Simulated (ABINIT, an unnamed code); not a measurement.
# Rb2Te (Fm-3m): G0W0 with ABINIT, start to end, part 3 of 3

How does a plane-wave GW calculation on Rb2Te (Fm-3m) run from the first input to the gap?

ABINIT 10.8.3; LDA and many-body steps on it, plane waves. Known limits of the many-body steps: not at the basis limit; no spin-orbit coupling; coarse k mesh.

So far. Step 3 (Bands along the symmetry lines): The gap is 1.648 eV, as in the run before at this level. Step 4 (Empty states on the mesh, 2×2×2 mesh, 413 bands): On this mesh the gap is 1.648 eV.

### Step 5. Screening, 2×2×2 mesh, 377 bands, screening to 176.9 eV

The RPA dielectric matrix is built and inverted for each q.

This step: RPA screening on LDA, plane waves, norm-conserving pseudopotentials.

File run.abi:

```
acell 3*1.0 Angstrom
rprim 
  -0.000000000000 4.281104429000 4.281104429000
  4.281104429000 -0.000000000000 4.281104429000
  4.281104429000 4.281104429000 -0.000000000000
ntypat 2
znucl 37 52
natom 3
typat 1 1 2
xred 
  0.250000000000 0.250000000000 0.250000000000
  0.750000000000 0.750000000000 0.750000000000
  0.000000000000 0.000000000000 0.000000000000
pp_dirpath "pseudos"
pseudos "Rb.upf, Te.upf"
ecut 39
ngkpt 2 2 2
nshiftk 1
shiftk 0 0 0
kptopt 1
chksymbreak 0
istwfk *1
occopt 1
irdwfk 1
optdriver 3
nband 377
ecuteps 6.5
inclvkb 2
awtr 1
symchi 1
indata_prefix "in"
outdata_prefix "out"
tmpdata_prefix "tmp"
```

The run is started by

```sh
OMP_NUM_THREADS=1 mpirun -n 4 abinit run.abi > log
```

Numbers of over 12 decimals in the logs are rounded to 6 here.

What it wrote:

```text
.Version 10.8.3 of ABINIT. v10.8.2 released Aug 2026.

 Symmetries : space group Fm -3 m (#225); Bravais cF (face-center cubic)
[... echo of the input left out ...]
== DATASET  1 ==================================================================
-   mpi_nproc: 4, omp_nthreads: 1 (-1 if OMP is not activated)

--- !DatasetInfo
iteration_state: {dtset: 1, }
dimensions: {natom: 3, nkpt: 3, mband: 377, nsppol: 1, nspinor: 1, nspden: 1, mpw: 12339, }
cutoff_energies: {ecut:  39.0, pawecutdg:  -1.0, }
electrons: {nelect:   4.20000000E+01, charge:   0.00000000E+00, occopt:   1.00000000E+00, tsmear:   1.00000000E-02, }

 SCREENING: Calculation of the susceptibility and dielectric matrices

 Based on a program developped by R.W. Godby, V. Olevano, G. Onida, and L. Reining.
 Incorporated in ABINIT by V. Olevano, G.-M. Rignanese, and M. Torrent.
.Using double precision arithmetic ; gwpc =  8

[... cell and pseudopotentials left out ...]
--------------------------------------------------------------------------------

 ==== K-mesh for the wavefunctions ====
 Number of points in the irreducible wedge :     3
[... list of points left out ...]
 Together with 48 symmetry operations and time-reversal symmetry
 yields     8 points in the full Brillouin Zone.

 ==== Q-mesh for the screening function ====
 Number of points in the irreducible wedge :     3
[... list of points left out ...]
 Together with 48 symmetry operations and time-reversal symmetry
 yields     8 points in the full Brillouin Zone.

 setmesh: FFT mesh size selected  =    45x   45x   45
          total number of points  =        91125

 vcoul_init : cutoff-mode = AUXILIARY_FUNCTION
 q-points for optical limit:   1
     1)      0.000010    0.000020    0.000030

- screening: taking advantage of time-reversal symmetry
- Maximum band index for partially occupied states nbvw = 21
- Remaining bands to be divided among processors   nbcw = 356
- Number of bands treated by each node ~89

 Number of electrons calculated from density =   42.0000; Expected =   42.0000
 average of density, n =  0.039660
 r_s =    1.8191
 omega_plasma =   19.2103 [eV]

 calculating chi0 at frequencies [eV] :
  1    0.000000E+00    0.000000E+00
  2    0.000000E+00    1.921026E+01

--------------------------------------------------------------------------------
  q-point number  1        q = ( 0.000000, 0.000000, 0.000000) [r.l.u.]
--------------------------------------------------------------------------------
[... chi0 elements left out ...]
 For q-point:  0.000010 0.000020 0.000030
  dielectric constant =   4.5691
  dielectric constant without local fields =   5.7255

  Average fulfillment of the sum rule on Im[epsilon] for q-point    1 :     78.46  [%]
[... wings left out ...]
  q-point number  2        q = ( 0.500000, 0.000000, 0.000000) [r.l.u.]
--------------------------------------------------------------------------------
[... chi0 elements left out ...]
  Average fulfillment of the sum rule on Im[epsilon] for q-point    2 :     81.60  [%]

 [... 1 further q-points ...]
```

Numbers from this step:

- ε∞ with local fields, on this mesh, along the program's q direction: 4.569
- the same without local fields: 5.726
- plasma frequency: 19.21 eV
- plane waves in the screening matrix: 869

Local fields lower ε∞ by 20 %. On a Γ-centred mesh this coarse the value itself is usually too large, while a short band sum pulls it down.

### Step 6. Self-energy, 2×2×2 mesh, 377 bands, screening to 176.9 eV

The self-energy is evaluated for the states that the input lists, and the levels follow from it, in one-shot runs by the linearised quasiparticle equation.

This step: G0W0 on LDA, plane waves, norm-conserving pseudopotentials.

Edit run.abi of step 5 so:

```diff
@@ -24,8 +24,17 @@
 irdwfk 1
-optdriver 3
+optdriver 4
 nband 377
+gwcalctyp 0
+ecutsigx 39
+symsigma 1
+nkptgw 2
+kptgw 
+  0.5000000000 0.5000000000 0.0000000000
+  0.0000000000 0.0000000000 0.0000000000
+bdgw 
+  20 23
+  19 24
 ecuteps 6.5
-inclvkb 2
-awtr 1
-symchi 1
+irdscr 1
+ppmodel 1
 indata_prefix "in"
```

What it wrote:

```text
.Version 10.8.3 of ABINIT. v10.8.2 released Aug 2026.

 Symmetries : space group Fm -3 m (#225); Bravais cF (face-center cubic)
[... echo of the input left out ...]
== DATASET  1 ==================================================================
-   mpi_nproc: 4, omp_nthreads: 1 (-1 if OMP is not activated)

--- !DatasetInfo
iteration_state: {dtset: 1, }
dimensions: {natom: 3, nkpt: 3, mband: 377, nsppol: 1, nspinor: 1, nspden: 1, mpw: 12339, }
cutoff_energies: {ecut:  39.0, pawecutdg:  -1.0, }
electrons: {nelect:   4.20000000E+01, charge:   0.00000000E+00, occopt:   1.00000000E+00, tsmear:   1.00000000E-02, }

 SIGMA: Calculation of the GW corrections

 Based on a program developped by R.W. Godby, V. Olevano, G. Onida, and L. Reining.
 Incorporated in ABINIT by V. Olevano, G.-M. Rignanese, and M. Torrent.
.Using double precision arithmetic ; gwpc =  8

[... cell and pseudopotentials left out ...]
--------------------------------------------------------------------------------

 ==== K-mesh for the wavefunctions ====
 Number of points in the irreducible wedge :     3
[... list of points left out ...]
 Together with 48 symmetry operations and time-reversal symmetry
 yields     8 points in the full Brillouin Zone.

 ==== Q-mesh for screening function ====
 Number of points in the irreducible wedge :     3
[... list of points left out ...]
 Together with 48 symmetry operations and time-reversal symmetry
 yields     8 points in the full Brillouin Zone.

 vcoul_init : cutoff-mode = AUXILIARY_FUNCTION
 q-points for optical limit:   1
     1)      0.000010    0.000020    0.000030
 setmesh: FFT mesh size selected  =    72x   72x   72
          total number of points  =       373248

 Number of electrons calculated from density =   42.0000; Expected =   42.0000
 average of density, n =  0.039660
 r_s =    1.8191
 omega_plasma =   19.2103 [eV]

 === KS Band Gaps ===
  >>>> For spin  1
   Minimum direct gap =   1.8515 [eV], located at k-point      :   0.0000  0.0000  0.0000
   Fundamental gap    =   1.6480 [eV], Top of valence bands at :   0.5000  0.5000  0.0000
                                       Bottom of conduction at :   0.0000  0.0000  0.0000
 SIGMA fundamental parameters:
 PLASMON POLE MODEL  1
 number of plane-waves for SigmaX                12339
 number of plane-waves for SigmaC and W            869
 number of plane-waves for wavefunctions         12339
 number of bands                                   377
 number of independent spin polarizations            1
 number of spinorial components                      1
 number of k-points in IBZ                           3
 number of q-points in IBZ                           3
 number of symmetry operations                      48
 number of k-points in BZ                            8
 number of q-points in BZ                            8
 number of frequencies for dSigma/dE                 9
 frequency step for dSigma/dE [eV]                0.25
 number of omega for Sigma on real axis              0
 max omega for Sigma on real axis  [eV]           0.00
 zcut for avoiding poles [eV]                     0.10

 EPSILON^-1 parameters (SCR file):
 dimension of the eps^-1 matrix on file            869
 dimension of the eps^-1 matrix used               869
 number of plane-waves for wavefunctions         12339
 number of bands                                   377
 number of q-points in IBZ                           3
 number of frequencies                               2
 number of real frequencies                          1
 number of imag frequencies                          1

 matrix elements of self-energy operator (all in [eV])

 Perturbative Calculation

--- !SelfEnergy_ee
iteration_state: {dtset: 1, }
kpoint     : [   0.500,    0.500,    0.000, ]
spin       : 1
KS_gap     :    2.845
QP_gap     :    4.065
Delta_QP_KS:    1.220
data: !SigmaeeData |
     Band     E0 <VxcDFT>   SigX SigC(E0)      Z dSigC/dE  Sig(E)    E-E0       E
       20   0.338 -11.563 -13.529   1.052   0.789  -0.267 -12.284  -0.721  -0.383
       21   0.338 -11.563 -13.529   1.052   0.789  -0.267 -12.284  -0.721  -0.383
       22   3.183  -5.514  -2.124  -2.792   0.834  -0.199  -5.016   0.499   3.682
       23   4.109  -7.358  -3.084  -3.150   0.824  -0.214  -6.433   0.925   5.034

--- !SelfEnergy_ee
iteration_state: {dtset: 1, }
kpoint     : [   0.000,    0.000,    0.000, ]
spin       : 1
KS_gap     :    1.852
QP_gap     :    3.235
Delta_QP_KS:    1.383
data: !SigmaeeData |
     Band     E0 <VxcDFT>   SigX SigC(E0)      Z dSigC/dE  Sig(E)    E-E0       E
       19   0.135 -11.127 -13.066   1.040   0.789  -0.267 -11.836  -0.710  -0.575
       20   0.135 -11.127 -13.066   1.040   0.789  -0.267 -11.836  -0.710  -0.575
       21   0.135 -11.127 -13.066   1.040   0.789  -0.267 -11.836  -0.710  -0.575
       22   1.987  -6.487  -2.827  -2.851   0.832  -0.202  -5.814   0.673   2.660
       23   4.592  -7.471  -3.104  -3.161   0.823  -0.215  -6.478   0.993   5.584
       24   4.592  -7.471  -3.104  -3.161   0.823  -0.215  -6.478   0.993   5.584

== END DATASET(S) ==============================================================
================================================================================

 -outvars: echo values of variables after computation  --------
           etotal      0.0000000000E+00
            nband         377
             nkpt           3
          spgroup         225
 [... the other variables as echoed above ...]

 Calculation completed.
```

This step gave:

| Property | Result |
| --- | --- |
| G0W0 gap on the points computed | 3.043 eV |
| starting gap on the mesh | 1.648 eV |
| k of the valence top | 0.5, 0.5, 0 |
| k of the conduction bottom | 0, 0, 0 |
| Z at the valence top | 0.789 |
| Z at the conduction bottom | 0.832 |
| least direct G0W0 gap on the computed points | 3.235 eV |

The gap on the mesh goes from 1.65 eV to 3.04 eV, a correction of +1.40 eV.

Limits: finite bands, cutoff and mesh; no spin-orbit coupling; coarse k mesh. v1 is the top filled band, c1 the lowest empty one. Levels before and after the correction, in eV, zero at the valence-band top of each column:

|  | conduction bottom | valence top |
| --- | --- | --- |
| Kohn-Sham | 1.65 | 0.00 |
| G0W0 | 3.04 | 0.00 |

|  | level | energy (eV) |
| --- | --- | --- |
| Kohn-Sham | (0.5 0.5 0) v2-v1 | 0.000 |
| Kohn-Sham | (0.5 0.5 0) c1 | 2.845 |
| Kohn-Sham | (0.5 0.5 0) c2 | 3.770 |
| Kohn-Sham | Γ v3-v1 | -0.204 |
| Kohn-Sham | Γ c1 | 1.648 |
| Kohn-Sham | Γ c2-c3 | 4.253 |
| G0W0 | (0.5 0.5 0) v2-v1 | 0.000 |
| G0W0 | (0.5 0.5 0) c1 | 4.065 |
| G0W0 | (0.5 0.5 0) c2 | 5.417 |
| G0W0 | Γ v3-v1 | -0.192 |
| G0W0 | Γ c1 | 3.043 |
| G0W0 | Γ c2-c3 | 5.967 |

### Step 8. Results

| Quantity | Value |
| --- | --- |
| LDA gap | 1.65 eV, indirect |
| G0W0 gap on the mesh | 3.04 eV |
| GW settings | 2×2×2 mesh, 377 bands, screening to 176.9 eV, Godby-Needs plasmon pole |
| known limits | not at the basis limit; no spin-orbit coupling; coarse k mesh |

What this shows: G0W0 moves the gap on the mesh from 1.65 eV to 3.04 eV (+1.40 eV), with Z of 0.79 and 0.83 at the edges. Local fields lower the RPA ε∞ on this mesh from 5.73 to 4.57; a Γ-centred mesh this coarse tends to raise both, most where the direct gap is narrow, while a short band sum lowers them. Only 2 of the mesh's irreducible points were corrected, so a valley elsewhere could overtake. The dearest step here is «empty states on the mesh». Bands and cutoff are finite, so the gap is not at the basis limit. The miss can reach some tenths of an eV and take either sign; the mesh is an error of its own. In the G0W0 run levels were corrected at 2 k points alone, so a gap called «on the mesh» is the least over those, and an edge elsewhere would be missed. The 2×2×2 mesh is coarse for this cell, which bears on the long-range parts of exchange and screening. The many-body steps are scalar-relativistic: spin-orbit coupling is not in them.

[Paths, hosts, dates, memory and timing lines, banners, echoed tables and standing remarks are left out of the program output.]

[Logs are printed without paths, hosts, clocks, repeated set-up lines and the standing remarks that a program may print on its own settings, such as how far it seeks lower states.]

[Runs of the session that timed out or met a known fault of the program may be left out.]

[Hosts, paths, dates, database ids (printed as entryN), source tags and the programs' standing remarks are cut or masked in the printed files.]

[G0W0 gaps are taken among the corrected bands and points alone; a level outside them can change the order at an edge.]

[Where the unnamed code stands beside ABINIT at settings called matched, ABINIT's density can come from a denser mesh and the files from another edition; pairs whose starting gaps differed by over 0.03 eV were left out, so agreement reads better than it is.]
